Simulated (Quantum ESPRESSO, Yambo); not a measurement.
# Quasiparticle gap of MoSe2 (P6_3/mmc) in Yambo, part 3 of 3

How does a plane-wave GW calculation on MoSe2 (P6_3/mmc) run from the first input to the gap?

Quantum ESPRESSO 7.5 and Yambo 5.3.0; PBE and many-body steps on it, plane waves. Known limits of the many-body steps: not at the basis limit; no spin-orbit coupling; coarse k mesh.

So far. Step 3 (Bands along the symmetry lines): The gap is 0.843 eV, as in the run before at this level. Step 4 (Empty states on the mesh, 6×6×1 mesh, 189 bands): On this mesh the gap is 0.843 eV.

The database entry behind the starting cell has ideal inner coordinates that were not refined, so it need not match the best structure at ambient conditions.

## (6) Screening and self-energy, 6×6×1 mesh, 189 bands, screening to 115.6 eV

G0W0 replaces the xc potential by the self-energy, built once from these orbitals. Only a window of levels is corrected, while the sums run over the empty bands that the input names.

This step: G0W0 on PBE, plane waves, norm-conserving pseudopotentials.

The input, gw1.in:

```
HF_and_locXC
gw0
dyson
ppa
em1d
rim_cut
RandQpts= 1000000
RandGvec= 1 RL
EXXRLvcs= 104 Ry
VXCRLvcs= 416 Ry
Chimod= "HARTREE"
% BndsRnXp
 1 | 189 |
%
NGsBlkXp= 8.5 Ry
% LongDrXp
 1 | 1 | 1 |
%
% GbndRnge
 1 | 189 |
%
DysSolver= "n"
ExtendOut
PPAPntXp= 27.21138 eV
% QPkrange
 1 | 7 | 54 | 70 |
%
```

On the command line:

```sh
OMP_NUM_THREADS=1 mpirun -n 8 yambo -F gw1.in -J gw1 -C gw1 > gw1.log
```

The program printed:

```text
 Yambo, version 5.3.0

 [02] CORE Variables Setup
 =========================

  [... cell, symmetries and grids as in the set-up ...]

  [02.05] Energies & Occupations
  ==============================

  [X] === General ===
  [X] Electronic Temperature                        :  0.000000  0.000000 [eV K]
  [X] Bosonic    Temperature                        :  0.000000  0.000000 [eV K]
  [X] Finite Temperature mode                       : no
  [X] El. density                                   :  0.10267E+25 [cm-3]
  [X] Fermi Level                                   :  13.56666 [eV]

  [X] === Gaps and Widths ===
  [X] Conduction Band Min                           :  0.843367 [eV]
  [X] Valence Band Max                              :  0.000000 [eV]
  [X] Filled Bands                                  :   62
  [X] Empty Bands                                   :   63  189
  [X] Direct Gap                                    :  1.441689 [eV]
  [X] Direct Gap localized at k                     :   7
  [X] Indirect Gap                                  :  0.843367 [eV]
  [X] Indirect Gap between kpts                     :   1   5
  [X] Last valence band width                       :  1.264848 [eV]
  [X] 1st conduction band width                     :  1.650039 [eV]

 [03] Transferred momenta grid and indexing
 ==========================================

 IBZ Q-points                                      :   7
 BZ  Q-points                                      :   36

 K/Q-points units:
 rlu = crystal or reduced units; cc = cartesian coordinates; iku = interal k-units

 Q [1]          [rlu]:  0.000000  0.000000  0.000000
 Q [2]          [rlu]: -0.41951E-17  0.16667       0.0000
 Q [3]          [rlu]: -0.83903E-17  0.33333       0.0000
 Q [4]          [rlu]:  0.12585E-16 -0.50000       0.0000
 Q [5]          [rlu]:  0.166667  0.166667  0.000000
 Q [6]          [rlu]:  0.166667  0.333333  0.000000
 Q [7]          [rlu]:  0.333333  0.333333  0.000000

 [04] Coloumb potential Random Integration (RIM)
 ===============================================

  [04.01] RIM initialization
  ==========================

  * Diagonal components only detected *

  8 x (sBL volume)        :  0.067631 [a.u.]
  sBZ random points       :  1000000
  Points outside the sBZ  :   7993074
  RL volume               :  0.304340 [a.u.]
  Integrated volume       :  0.304604 [a.u.]

  [04.02] RIM integrals
  =====================

  Gamma point sphere radius             :  0.073904 [a.u.]
  Points outside the sphere             :   799512
  [Int_sBZ(q=0) 1/q^2]*(Vol_sBZ)^(-1/3) =:  7.606587
                                 should be <:  7.795600

  Summary of Coulomb integrals for non-metallic bands |Q|[au] RIM/Bare

  Q [1] 0.100000E-4 0.975754 * Q [2] 0.194611 0.982165
  Q [5] 0.337076 0.996521 * Q [3] 0.389222 0.997663
  Q [6] 0.514892 0.999189 * Q [4] 0.583833 1.000158
  Q [7] 0.674152 0.999910

 [05] Dipoles
 ============

  [05.01] Setup: observables and procedures
  =========================================

  [WARNING] [x,Vnl] slows the Dipoles computation. To neglect it rename the ns.kb_pp file

 [06] Dynamic Dielectric Matrix (PPA)
 ====================================

 [SLK-Inversion]  Pools        :  2
 [SLK-Inversion]  BLACS grid   :  2  2

 [WR./gw1//ndb.pp]---------------------------------------------------------------
  Brillouin Zone Q/K grids (IBZ/BZ)                :    7   36    7   36
  RL vectors                                       :  17459 [WF]
  Coulomb cutoff potential                         : none
  Electronic Temperature                           :  0.000000 [K]
  Bosonic    Temperature                           :  0.000000 [K]
  PPA    diel. fun.  energies                      : Perdew, Burke & Ernzerhof(X)+Perdew, Burke & Ernzerhof(C)
  wavefunctions                                    : Perdew, Burke & Ernzerhof(X)+Perdew, Burke & Ernzerhof(C)
  Global Gauge                                     : length
  X matrix size                                    :  315
  X band range                                     :    1  189
  X e/h energy range                               : -1.000000 -1.000000 [eV]
  X Time ordering                                  : R
  X Hxc Kernel                                     : HARTREE
  X Drude frequency                                :  0.000000  0.000000
  X poles                                          :  100.0000 [o/o]
  RL vectors in the sum                            :  17459
  [r,Vnl] included                                 : yes
  Field direction                                  :  0.577350E-5  0.577350E-5  0.577350E-5
  BZ energy Double Grid                            : no
  BZ energy DbGd points                            : 0
  BZ Q point size factor                           : -1.000000
  X Optical Averaged directions                    : none

 [07] Local Exchange-Correlation + Non-Local Fock
 ================================================

 [VXC] Plane waves :  116841
 [EXS] Plane waves :  14605

 QP @ state[ 1 ] K range:   1   7
 QP @ state[ 1 ] b range:   54   70

 [xc] Functional : Perdew, Burke & Ernzerhof(X)+Perdew, Burke & Ernzerhof(C)
 [xc] LIBXC used to calculate xc functional
  PP Number of Atomic Species                      :  2
  NLCC RL compoments                               :  116841
  PP Number of Atomic Species                      :  2
  NLCC RL compoments                               :  116841

 [xc] E_xc :  -116.8594 [Ha]
      E_xc :  -233.7188 [Ry]

  Local XC kind (lXC) : Perdew, Burke & Ernzerhof(X)+Perdew, Burke & Ernzerhof(C)
  Non-Local XC kind (nlXC) : Hartree-Fock

  Corrections @ K [1] :  [eV]
 <54|nlXC|54> = -18.08000 -0.11313E-16 <54|lXC|54> = -16.12182 -0.94408E-16
 <55|nlXC|55> = -18.07997 -0.78615E-17 <55|lXC|55> = -16.12183  0.41058E-24
 <56|nlXC|56> = -17.92454 -0.16894E-16 <56|lXC|56> = -16.84565 -0.77745E-26
 <57|nlXC|57> = -17.92458 -0.11788E-16 <57|lXC|57> = -16.84565  0.18882E-15
 <58|nlXC|58> = -17.97337 -0.54468E-18 <58|lXC|58> = -16.94333  0.18882E-15
 <59|nlXC|59> = -17.97341 -0.69900E-17 <59|lXC|59> = -16.94333 -0.20308E-25
 <60|nlXC|60> = -16.46206  0.39247E-17 <60|lXC|60> = -15.55626  0.25294E-22
 <61|nlXC|61> = -16.73426 -0.19750E-16 <61|lXC|61> = -14.87751 -0.18882E-15
 <62|nlXC|62> = -17.22305  0.38525E-17 <62|lXC|62> = -16.92779 -0.13864E-24
 <63|nlXC|63> = -12.13753 -0.25701E-17 <63|lXC|63> = -16.45564  0.18882E-15
[...]
Corrections @ K [2] :  [eV]
[...]
Corrections @ K [3] :  [eV]
[...]
Corrections @ K [4] :  [eV]
[...]
Corrections @ K [5] :  [eV]
[...]
Corrections @ K [6] :  [eV]
[...]
Corrections @ K [7] :  [eV]
[...]
<66|nlXC|66> = -12.30288  0.10141E-17 <66|lXC|66> = -17.47158 -0.70806E-16
 <67|nlXC|67> = -12.30288  0.50332E-18 <67|lXC|67> = -17.47158  0.18882E-15
 <68|nlXC|68> = -11.64939  0.23679E-17 <68|lXC|68> = -16.71065 -0.47204E-16
 <69|nlXC|69> = -12.24855 -0.10700E-18 <69|lXC|69> = -18.03416 -0.47204E-16
 <70|nlXC|70> = -12.24855 -0.14533E-17 <70|lXC|70> = -18.03416 -0.70806E-16

  [07.01] Hartree-Fock occupations report
  =======================================

  [Hartree-Fock] === General ===
  [Hartree-Fock] Electronic Temperature             :  0.000000  0.000000 [eV K]
  [Hartree-Fock] Bosonic    Temperature             :  0.000000  0.000000 [eV K]
  [Hartree-Fock] Finite Temperature mode            : no
  [Hartree-Fock] El. density                        :  0.10267E+25 [cm-3]
  [Hartree-Fock] Fermi Level                        :  13.56666 [eV]

  [Hartree-Fock] === Gaps and Widths ===
  [Hartree-Fock] Conduction Band Min                :  4.748654 [eV]
  [Hartree-Fock] Valence Band Max                   : -0.295263 [eV]
  [Hartree-Fock] Filled Bands                       :   62
  [Hartree-Fock] Empty Bands                        :   63  189
  [Hartree-Fock] Direct Gap                         :  5.862123 [eV]
  [Hartree-Fock] Direct Gap localized at k          :   7
  [Hartree-Fock] Indirect Gap                       :  5.043918 [eV]
  [Hartree-Fock] Indirect Gap between kpts          :   1   5
  [Hartree-Fock] Last valence band width            :  2.508119 [eV]
  [Hartree-Fock] 1st conduction band width          :  2.062863 [eV]

 [08] Dyson equation: Newton solver
 ==================================

  [08.01] G0W0 (W PPA)
  ====================

  [  GW  ] Bands range     :    1  189
  [GW/PPA] G damping       :  0.100000 [eV]

  QP @ state[ 1 ] K range:   1   7
  QP @ state[ 1 ] b range:   54   70

   Sc/G bands                                       :    1  189
   Sc/G damping                                     :  0.100000 ev
   Sc bands terminator                              : no
   Sx RL components                                 :  14605

   QP @ state[ 1 ] K range                          :   1   7
   QP @ state[ 1 ] b range                          :   54   70
   GF energies kind                                 : Perdew, Burke & Ernzerhof(X)+Perdew, Burke & Ernzerhof(C)
   GF WF`s kind                                     : Perdew, Burke & Ernzerhof(X)+Perdew, Burke & Ernzerhof(C)
   Xs energies kind                                 : Perdew, Burke & Ernzerhof(X)+Perdew, Burke & Ernzerhof(C)
   Xs WF`s kind                                     : Perdew, Burke & Ernzerhof(X)+Perdew, Burke & Ernzerhof(C)

 [11] Game Over & Game summary
```

This step gave:

| Quantity | Value |
| --- | --- |
| G0W0 gap on the mesh | 1.062 eV |
| starting gap on the mesh | 0.8434 eV |
| k of the valence top | 0, 0, 0 |
| k of the conduction bottom | 0.1667, 0.1667, 0 |
| least direct G0W0 gap on the computed points | 1.882 eV |
| Z at the valence top | 0.7839 |
| Z at the conduction bottom | 0.7912 |

The gap on the mesh goes from 0.84 eV to 1.06 eV, a correction of +0.22 eV.

Limits: finite bands, cutoff and mesh; no spin-orbit coupling; coarse k mesh. v1 is the top filled band, c1 the lowest empty one. The levels before and after the correction (eV, zero at the valence-band top of each column):

|  | conduction bottom | valence top |
| --- | --- | --- |
| Kohn-Sham | 0.84 | 0.00 |
| G0W0 | 1.06 | 0.00 |

|  | level | energy (eV) |
| --- | --- | --- |
| Kohn-Sham | Γ v3 | -1.106 |
| Kohn-Sham | Γ v2 | -0.758 |
| Kohn-Sham | Γ v1 | 0.000 |
| Kohn-Sham | Γ c1-c2 | 2.493 |
| Kohn-Sham | Γ c3 | 2.569 |
| Kohn-Sham | (0.167 0.167 0) v3 | -1.301 |
| Kohn-Sham | (0.167 0.167 0) v2 | -1.121 |
| Kohn-Sham | (0.167 0.167 0) v1 | -1.067 |
| Kohn-Sham | (0.167 0.167 0) c1 | 0.843 |
| Kohn-Sham | (0.167 0.167 0) c2 | 1.708 |
| Kohn-Sham | (0.167 0.167 0) c3 | 1.708 |
| G0W0 | Γ v3 | -1.229 |
| G0W0 | Γ v2 | -1.180 |
| G0W0 | Γ v1 | 0.000 |
| G0W0 | Γ c1-c2 | 2.846 |
| G0W0 | Γ c3 | 2.914 |
| G0W0 | (0.167 0.167 0) v3 | -1.691 |
| G0W0 | (0.167 0.167 0) v2 | -1.170 |
| G0W0 | (0.167 0.167 0) v1 | -1.129 |
| G0W0 | (0.167 0.167 0) c1 | 1.062 |
| G0W0 | (0.167 0.167 0) c2 | 2.071 |
| G0W0 | (0.167 0.167 0) c3 | 2.109 |

## (7) Where the time went

Times are wall times on the hardware named with each run, good to a factor of about two.

| step | time | memory (GiB) |
| --- | --- | --- |
| ground state | 64 s | 1.7 |
| bands along the symmetry lines | 54 s | 1.5 |
| empty states on the mesh | 36 s | 1.4 |

## (8) What came out

| Property | Result |
| --- | --- |
| PBE gap | 0.84 eV, indirect |
| G0W0 gap on the mesh | 1.06 eV |
| GW settings | 6×6×1 mesh, 189 bands, screening to 115.6 eV, Godby-Needs plasmon pole |
| known limits | not at the basis limit; no spin-orbit coupling; coarse k mesh |

**Reading.** G0W0 moves the gap on the mesh from 0.84 eV to 1.06 eV (+0.22 eV), with Z of 0.78 and 0.79 at the edges. The dearest step here is «screening and self-energy». Bands and cutoff are finite, so the gap is not at the basis limit. The miss can reach some tenths of an eV and take either sign; the mesh is an error of its own. The 6×6×1 mesh is coarse for this cell, which bears on the long-range parts of exchange and screening. The many-body steps are scalar-relativistic: spin-orbit coupling is not in them.

[Paths, hosts, dates, memory and timing lines, banners, echoed tables and standing remarks are left out of the program output.]

[Logs are printed without paths, hosts, clocks, repeated set-up lines and the standing remarks that a program may print on its own settings, such as how far it seeks lower states.]

[Runs of the session that timed out or met a known fault of the program may be left out.]

[Hosts, paths, dates, database ids (printed as entryN), source tags and the programs' standing remarks are cut or masked in the printed files.]
